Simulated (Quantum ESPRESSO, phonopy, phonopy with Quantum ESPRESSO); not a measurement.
Computed results, one entry a study.

```cif
data_inp
_symmetry_space_group_name_H-M 'F-43m'
_symmetry_Int_Tables_number 216
_cell_length_a 5.8226
_cell_length_b 5.8226
_cell_length_c 5.8226
_cell_angle_alpha 90.000
_cell_angle_beta 90.000
_cell_angle_gamma 90.000
_cell_volume 197.40
loop_
_atom_site_label
_atom_site_type_symbol
_atom_site_symmetry_multiplicity
_atom_site_Wyckoff_symbol
_atom_site_fract_x
_atom_site_fract_y
_atom_site_fract_z
_atom_site_occupancy
In1 In 4 a 0.00000 0.00000 0.00000 1
P1 P 4 d 0.25000 0.25000 0.75000 1
_calc_subject 'InP (F-43m): a volume series of phonon spectra'
_calc_method 'DFT LDA, scalar-relativistic, plane waves, PseudoDojo norm-conserving pseudopotentials'
_calc_program 'Quantum ESPRESSO 7.5, phonopy with Quantum ESPRESSO 4.10.0 / 7.5 and phonopy 4.10.0'
_calc_settings_of_one_run 'cutoff 70 Ry, 8×8×8 k-mesh, fixed occupations, 2×2×2 supercell, supercell k mesh 4×4×4, displacement 0.02 Å'
_calc_notes 'The database entry behind the starting cell differs from later determinations by our own check (0.1 to 0.3 % short, probably kX units). The q-mesh is coarse, and the expansion can converge slowly with it.'
_calc_volume_expansion_coefficient_at_300_k '9.6 1e-6/K'
_calc_isothermal_bulk_modulus_at_300_k '67.49 GPa'
_calc_c_p_at_300_k '22.59 J/mol-atom/K'
_calc_grueneisen_parameter_at_300_k '0.429'
_calc_mean_mode_grueneisen_parameter_at_300_k '0.399'
```

Measured cost of this study's runs, whether or not they are used above (LDA, InP, cutoff 70 Ry), on shared hosts:

| program | run | atoms | k-mesh | supercell | hardware | runs | wall time |
| --- | --- | --- | --- | --- | --- | --- | --- |
| Quantum ESPRESSO's pw.x | SCF | 2 | 6×6×6 | – | 4 MPI ranks of AMD EPYC 9R45 (Zen 5) | 1 | 1.9 s |
| Quantum ESPRESSO's pw.x | cell relaxation | 2 | 10×10×10 | – | 4 MPI ranks of AMD EPYC 9R45 (Zen 5) | 1 | 19 s |
| Quantum ESPRESSO's pw.x | SCF | 2 | 10×10×10 | – | 4 MPI ranks of AMD EPYC 9R45 (Zen 5) | 6 | 4.8 to 5.3 s each |
| Quantum ESPRESSO's ph.x | phonons by linear response | 2 | 10×10×10 | – | 4 MPI ranks of AMD EPYC 9R45 (Zen 5) | 6 | 92 to 94 s each |
| Quantum ESPRESSO's pw.x | SCF | 16 in the unit cell | 4×4×4 | 2×2×2 | 2 MPI ranks of AMD EPYC 9R45 (Zen 5) | 5 | 5.3 to 6.2 min each |
| Quantum ESPRESSO's pw.x | SCF | 16 in the unit cell | 3×3×3 | 2×2×2 | 2 MPI ranks of AMD EPYC 9R45 (Zen 5) | 2 | 2.4 to 2.6 min each |

Each time is that of one step. Some steps read the files of earlier runs, which need not all be listed here.

[Logs are printed without paths, hosts, clocks, repeated set-up lines and the standing remarks that a program may print on its own settings, such as how far it seeks lower states.]

[Hosts, paths, dates, database ids (printed as entryN), source tags and the programs' standing remarks are cut or masked in the printed files.]

[A step with changed settings may run another functional than the one named; its input shows which.]
